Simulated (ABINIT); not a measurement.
# Beyond one shot: CaS (Oldhamite), part 3 of 3

How far does self-consistency move the gap of CaS (Oldhamite)?

ABINIT 10.8.3; LDA and many-body steps on it, plane waves. Known limits of the many-body steps: not at the basis limit; coarse k mesh.

So far. Step 9 (evGW0, cycle 5): Against the cycle before, the gap moves by +0.012 eV. Step 12 (evGW, cycle 1): Against G0W0 in ABINIT (4×4×4 mesh, 50 bands, screening to 106.1 eV, Godby-Needs plasmon pole), the gap moves by +0.769 eV.

The database entry behind the starting cell differs from later determinations by our own check (0.1 to 0.3 % short, probably kX units), so it need not match the best structure at ambient conditions.

## 15. evGW, cycle 2

This step: evGW on LDA, plane waves, norm-conserving pseudopotentials.

Input file run.abi:

```
acell 3*1.0 Angstrom
rprim 
  -0.000000000000 2.843000000000 2.843000000000
  2.843000000000 -0.000000000000 2.843000000000
  2.843000000000 2.843000000000 -0.000000000000
ntypat 2
znucl 20 16
natom 2
typat 1 2
xred 
  0.000000000000 0.000000000000 0.000000000000
  0.500000000000 0.500000000000 0.500000000000
pp_dirpath "pseudos"
pseudos "Ca.upf, S.upf"
ecut 30
ngkpt 4 4 4
nshiftk 1
shiftk 0 0 0
kptopt 1
chksymbreak 0
istwfk *1
occopt 1
irdwfk 1
optdriver 4
nband 50
gwcalctyp 10
ecutsigx 30
symsigma 1
nkptgw 8
kptgw 
  0.0000000000 0.0000000000 0.0000000000
  0.2500000000 0.0000000000 0.0000000000
  0.5000000000 0.0000000000 0.0000000000
  0.2500000000 0.2500000000 0.0000000000
  0.5000000000 0.2500000000 0.0000000000
  -0.2500000000 0.2500000000 0.0000000000
  0.5000000000 0.5000000000 0.0000000000
  -0.2500000000 0.5000000000 0.2500000000
bdgw 
  1 14
  1 14
  1 14
  1 14
  1 14
  1 14
  1 14
  1 14
ecuteps 3.9
irdscr 1
ppmodel 1
irdqps 1
indata_prefix "in"
outdata_prefix "out"
tmpdata_prefix "tmp"
```

On the command line:

```bash
$ OMP_NUM_THREADS=1 mpirun -n 4 abinit run.abi > log
```

Numbers of over 12 decimals in the logs are rounded to 6 here.

The log of the run:

```text
.Version 10.8.3 of ABINIT. v10.8.2 released Aug 2026.

 Symmetries : space group Fm -3 m (#225); Bravais cF (face-center cubic)
[... echo of the input left out ...]
== DATASET  1 ==================================================================
-   mpi_nproc: 4, omp_nthreads: 1 (-1 if OMP is not activated)

--- !DatasetInfo
iteration_state: {dtset: 1, }
dimensions: {natom: 2, nkpt: 8, mband: 50, nsppol: 1, nspinor: 1, nspden: 1, mpw: 2468, }
cutoff_energies: {ecut:  30.0, pawecutdg:  -1.0, }
[...]
.  kptgw no:  3; Maximum DeltaE = (  -0.792  -0.091) for band index:  1
[...]
.  kptgw no:  7; Maximum DeltaE = (  -0.651  -0.551) for band index:  1
.  kptgw no:  8; Maximum DeltaE = (   2.076   0.031) for band index:  1

== END DATASET(S) ==============================================================
================================================================================

 -outvars: echo values of variables after computation  --------
           etotal      0.0000000000E+00
            nband          50
             nkpt           8
          spgroup         225
 [... the other variables as echoed above ...]

 Calculation completed.
```

Run time: 26 s. Hardware: 4 MPI ranks of Arm Neoverse V1, shared host; peak memory 0.96 GiB; 1.8 min of CPU time.

This step gave:

```
quasiparticle gap on the mesh                         : 4.981 eV
gap of the density functional on the mesh             : 2.141 eV
k of the valence top                                  : 0, 0, 0
k of the conduction bottom                            : 0.5, 0.5, 0
least direct quasiparticle gap on the computed points : 5.92 eV
```

Against the cycle before, the gap moves by +0.082 eV.

## 16. Screening, 4×4×4 mesh, 50 bands, screening to 106.1 eV

This step: RPA screening on LDA, plane waves, norm-conserving pseudopotentials.

Input file run.abi:

```
acell 3*1.0 Angstrom
rprim 
  -0.000000000000 2.843000000000 2.843000000000
  2.843000000000 -0.000000000000 2.843000000000
  2.843000000000 2.843000000000 -0.000000000000
ntypat 2
znucl 20 16
natom 2
typat 1 2
xred 
  0.000000000000 0.000000000000 0.000000000000
  0.500000000000 0.500000000000 0.500000000000
pp_dirpath "pseudos"
pseudos "Ca.upf, S.upf"
ecut 30
ngkpt 4 4 4
nshiftk 1
shiftk 0 0 0
kptopt 1
chksymbreak 0
istwfk *1
occopt 1
irdwfk 1
optdriver 3
nband 50
ecuteps 3.9
inclvkb 2
awtr 1
symchi 1
gwcalctyp 10
mbpt_sciss 2.898 eV
nqptdm 1
qptdm 
  0 0 0
indata_prefix "in"
outdata_prefix "out"
tmpdata_prefix "tmp"
```

The log of the run:

```text
.Version 10.8.3 of ABINIT. v10.8.2 released Aug 2026.

 Symmetries : space group Fm -3 m (#225); Bravais cF (face-center cubic)
[... echo of the input left out ...]
== DATASET  1 ==================================================================
-   mpi_nproc: 4, omp_nthreads: 1 (-1 if OMP is not activated)

--- !DatasetInfo
iteration_state: {dtset: 1, }
dimensions: {natom: 2, nkpt: 8, mband: 50, nsppol: 1, nspinor: 1, nspden: 1, mpw: 2468, }
cutoff_energies: {ecut:  30.0, pawecutdg:  -1.0, }
[...]
[... chi0 elements left out ...]
 For q-point:  0.000010 0.000020 0.000030
  dielectric constant =   4.0155
  dielectric constant without local fields =   4.5285

  Average fulfillment of the sum rule on Im[epsilon] for q-point    1 :     64.42  [%]
[... wings left out ...]
== END DATASET(S) ==============================================================
================================================================================

 -outvars: echo values of variables after computation  --------
           etotal      0.0000000000E+00
            nband          50
             nkpt           8
          spgroup         225
 [... the other variables as echoed above ...]

 Calculation completed.
```

Run time: 3 s. Hardware: 4 MPI ranks; peak memory 0.12 GiB.

This step gave:

* ε∞ with local fields, on this mesh, along the program's q direction: 4.016
* the same without local fields: 4.529
* plasma frequency: 21.91 eV
* plane waves in the screening matrix: 113

This screening uses the functional's bands under a rigid shift, the mean opening of the cycle before.

## 17. Screening, 4×4×4 mesh, 50 bands, screening to 106.1 eV

This step: RPA screening on LDA from quasiparticle energies, plane waves, norm-conserving pseudopotentials.

run.abi, as its differences from that of step 16:

```diff
@@ -29,7 +29,13 @@
 symchi 1
+irdqps 1
 gwcalctyp 10
-mbpt_sciss 2.898 eV
-nqptdm 1
+nqptdm 7
 qptdm 
-  0 0 0
+  0.2500000000 0.0000000000 0.0000000000
+  0.5000000000 0.0000000000 0.0000000000
+  0.2500000000 0.2500000000 0.0000000000
+  0.5000000000 0.2500000000 0.0000000000
+  -0.2500000000 0.2500000000 0.0000000000
+  0.5000000000 0.5000000000 0.0000000000
+  -0.2500000000 0.5000000000 0.2500000000
 indata_prefix "in"
```

Input file mrgscr.stdin:

```
2
merged
q0_SCR
out_SCR
1
```

On the command line:

```bash
$ OMP_NUM_THREADS=1 mpirun -n 4 abinit run.abi > log; mrgscr < mrgscr.stdin
```

The log of the run:

```text
.Version 10.8.3 of ABINIT. v10.8.2 released Aug 2026.

 Symmetries : space group Fm -3 m (#225); Bravais cF (face-center cubic)
[... echo of the input left out ...]
== DATASET  1 ==================================================================
-   mpi_nproc: 4, omp_nthreads: 1 (-1 if OMP is not activated)

--- !DatasetInfo
iteration_state: {dtset: 1, }
dimensions: {natom: 2, nkpt: 8, mband: 50, nsppol: 1, nspinor: 1, nspden: 1, mpw: 2468, }
cutoff_energies: {ecut:  30.0, pawecutdg:  -1.0, }
[...]
q-point number  1        q = ( 0.250000, 0.000000, 0.000000) [r.l.u.]
--------------------------------------------------------------------------------
[... chi0 elements left out ...]
  Average fulfillment of the sum rule on Im[epsilon] for q-point    2 :     87.00  [%]

--------------------------------------------------------------------------------
  q-point number  2        q = ( 0.500000, 0.000000, 0.000000) [r.l.u.]
--------------------------------------------------------------------------------
[... chi0 elements left out ...]
  Average fulfillment of the sum rule on Im[epsilon] for q-point    3 :     76.16  [%]

 [... 5 further q-points ...]
```

Wall time 5.4 s (4 MPI ranks); peak memory 0.44 GiB; 21 s of CPU time.

This step gave:

- plasma frequency: 21.91 eV
- plane waves in the screening matrix: 113

This screening reads the quasiparticle levels of the cycle before.

## 18. evGW, cycle 3

This step: evGW on LDA, plane waves, norm-conserving pseudopotentials.

run.abi, as its differences from that of step 17:

```diff
@@ -23,12 +23,10 @@
 irdwfk 1
-optdriver 3
+optdriver 4
 nband 50
-ecuteps 3.9
-inclvkb 2
-awtr 1
-symchi 1
-irdqps 1
 gwcalctyp 10
-nqptdm 7
-qptdm 
+ecutsigx 30
+symsigma 1
+nkptgw 8
+kptgw 
+  0.0000000000 0.0000000000 0.0000000000
   0.2500000000 0.0000000000 0.0000000000
@@ -40,2 +38,15 @@
   -0.2500000000 0.5000000000 0.2500000000
+bdgw 
+  1 14
+  1 14
+  1 14
+  1 14
+  1 14
+  1 14
+  1 14
+  1 14
+ecuteps 3.9
+irdscr 1
+ppmodel 1
+irdqps 1
 indata_prefix "in"
```

On the command line:

```bash
$ OMP_NUM_THREADS=1 mpirun -n 4 abinit run.abi > log
```

The log of the run:

```text
.Version 10.8.3 of ABINIT. v10.8.2 released Aug 2026.

 Symmetries : space group Fm -3 m (#225); Bravais cF (face-center cubic)
[... echo of the input left out ...]
== DATASET  1 ==================================================================
-   mpi_nproc: 4, omp_nthreads: 1 (-1 if OMP is not activated)

--- !DatasetInfo
iteration_state: {dtset: 1, }
dimensions: {natom: 2, nkpt: 8, mband: 50, nsppol: 1, nspinor: 1, nspden: 1, mpw: 2468, }
cutoff_energies: {ecut:  30.0, pawecutdg:  -1.0, }
[...]
.  kptgw no:  3; Maximum DeltaE = (   1.075   0.055) for band index:  1
[...]
.  kptgw no:  7; Maximum DeltaE = (   0.626   0.132) for band index:  1
.  kptgw no:  8; Maximum DeltaE = ( -11.772   0.205) for band index:  1

== END DATASET(S) ==============================================================
================================================================================

 -outvars: echo values of variables after computation  --------
           etotal      0.0000000000E+00
            nband          50
             nkpt           8
          spgroup         225
 [... the other variables as echoed above ...]

 Calculation completed.
```

Run time: 26 s. Hardware: 4 MPI ranks; peak memory 0.96 GiB; 1.8 min of CPU time.

Numbers from this step:

```
quasiparticle gap on the mesh                         : 4.981 eV
gap of the density functional on the mesh             : 2.141 eV
k of the valence top                                  : 0, 0, 0
k of the conduction bottom                            : 0.5, 0.5, 0
least direct quasiparticle gap on the computed points : 5.921 eV
```

Against the cycle before, the gap moves by +0.000 eV.

## 19. The runs together

Times are wall times on 4 MPI ranks of Arm Neoverse V1, shared host, good to a factor of about two. A run's time includes the screening step that it read.

```
           run   mesh  bands  screening cutoff (eV)  DFT gap (eV)  gap on the mesh (eV)  direct (eV)  ε∞ used   time
          G0W0  4×4×4     50                  106.1         2.141                 4.130        5.033     5.44  9.7 s
evGW0, cycle 1  4×4×4     50                  106.1         2.141                 4.610        5.538     5.44   33 s
evGW0, cycle 2  4×4×4     50                  106.1         2.141                 4.414        5.330     5.44   33 s
evGW0, cycle 3  4×4×4     50                  106.1         2.141                 4.447        5.365     5.44   33 s
evGW0, cycle 4  4×4×4     50                  106.1         2.141                 4.430        5.347     5.44   33 s
evGW0, cycle 5  4×4×4     50                  106.1         2.141                 4.442        5.360     5.44   33 s
 evGW, cycle 1  4×4×4     50                  106.1         2.141                 4.899        5.836     4.21   35 s
 evGW, cycle 2  4×4×4     50                  106.1         2.141                 4.981        5.920     4.04   35 s
 evGW, cycle 3  4×4×4     50                  106.1         2.141                 4.981        5.921     4.02   35 s
```

## 20. Outcome

```
G0W0           : 4.130 eV
evGW0, cycle 1 : 4.610 eV
evGW0, cycle 2 : 4.414 eV
evGW0, cycle 3 : 4.447 eV
evGW0, cycle 4 : 4.430 eV
evGW0, cycle 5 : 4.442 eV
evGW, cycle 1  : 4.899 eV
evGW, cycle 2  : 4.981 eV
evGW, cycle 3  : 4.981 eV
known limits   : not at the basis limit; coarse k mesh
```

Only the bands that the input lists are updated; the others, empty or deep, keep the functional's energies or take a rigid shift. The evGW loop starts from the last levels of evGW0, so its cycles and time come on top of those. evGW0 ends at 4.44 eV, +0.31 eV from G0W0, after 5 cycles that took 2.2 min beside the first screening; the last moved the gap by 0.012 eV. evGW ends at 4.98 eV, +0.85 eV from G0W0, after 3 cycles that took 1.7 min beside the first screening; the last moved the gap by 0.000 eV. The first cycle of evGW0 takes the full correction, without the factor Z, so it overshoots the one-shot value. Bands and cutoff are finite, so the gap is not at the basis limit. The miss can reach some tenths of an eV and take either sign; the mesh is an error of its own. The 4×4×4 mesh is coarse for this cell, which bears on the long-range parts of exchange and screening. In the updated screening the q = 0 part is built from Kohn-Sham bands under a rigid shift, the other q from the quasiparticle levels.

[Paths, hosts, dates, memory and timing lines, banners, echoed tables and standing remarks are left out of the program output.]

[Logs are printed without paths, hosts, clocks, repeated set-up lines and the standing remarks that a program may print on its own settings, such as how far it seeks lower states.]

[Runs of the session that timed out or met a known fault of the program may be left out.]

[Hosts, paths, dates, database ids (printed as entryN), source tags and the programs' standing remarks are cut or masked in the printed files.]

[G0W0 gaps are taken among the corrected bands and points alone; a level outside them can change the order at an edge.]

[Where the unnamed code stands beside ABINIT at settings called matched, ABINIT's density can come from a denser mesh and the files from another edition; pairs whose starting gaps differed by over 0.03 eV were left out, so agreement reads better than it is.]
